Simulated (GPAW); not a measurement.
An input for GPAW 26.7.0 (BaS (Fm-3m)):

```python
import json
import numpy as np
from gpaw.mpi import world
from gpaw.response.g0w0 import G0W0

gw = G0W0('full.gpw',
    filename='gw',
    kpts=[0, 5],
    bands=(6, 10),
    ecut=200.0,
    integrate_gamma='WS',
    ppa=True,
    ecut_extrapolation=True)
gw.calculate()
res = {mode: {k: v for k, v in r.items() if k != 'sigma_eskwn'}
       for mode, r in gw.all_results.items()}

if world.rank == 0:
    with open('result.json', 'w') as f:
        json.dump(res, f, default=lambda x: x.tolist())
```

```sh
mpirun -n 4 gpaw python run.py
```

The stored states that it reads are on a 4×4×4 mesh. Symmetry: Fm-3m, No. 225, cubic system. Conventional cell: a = 6.388 Å, b = 6.388 Å, c = 6.388 Å, α = 90.00°, β = 90.00°, γ = 90.00°. Ba has 6 S at 3.19 Å nearest. Nearest to S lie 6 Ba at 3.19 Å. Farther neighbours and most contacts between anions are not listed.

Question: Estimate wall time and host memory on 4 MPI ranks of Arm Neoverse V2, shared host.

It took 13 min; on shared hardware allow 6.3 min to 25 min. Peak host memory was 1.7 GiB.

The screening grows as filled bands × empty bands × pairs of k points, times the square of the screening basis for the matrix.

[Paths, hosts, dates, memory and timing lines, banners, echoed tables and standing remarks are left out of the program output.]

[Logs are printed without paths, hosts, clocks, repeated set-up lines and the standing remarks that a program may print on its own settings, such as how far it seeks lower states.]

[Runs of the session that timed out or met a known fault of the program may be left out.]

[Hosts, paths, dates, database ids (printed as entryN), source tags and the programs' standing remarks are cut or masked in the printed files.]
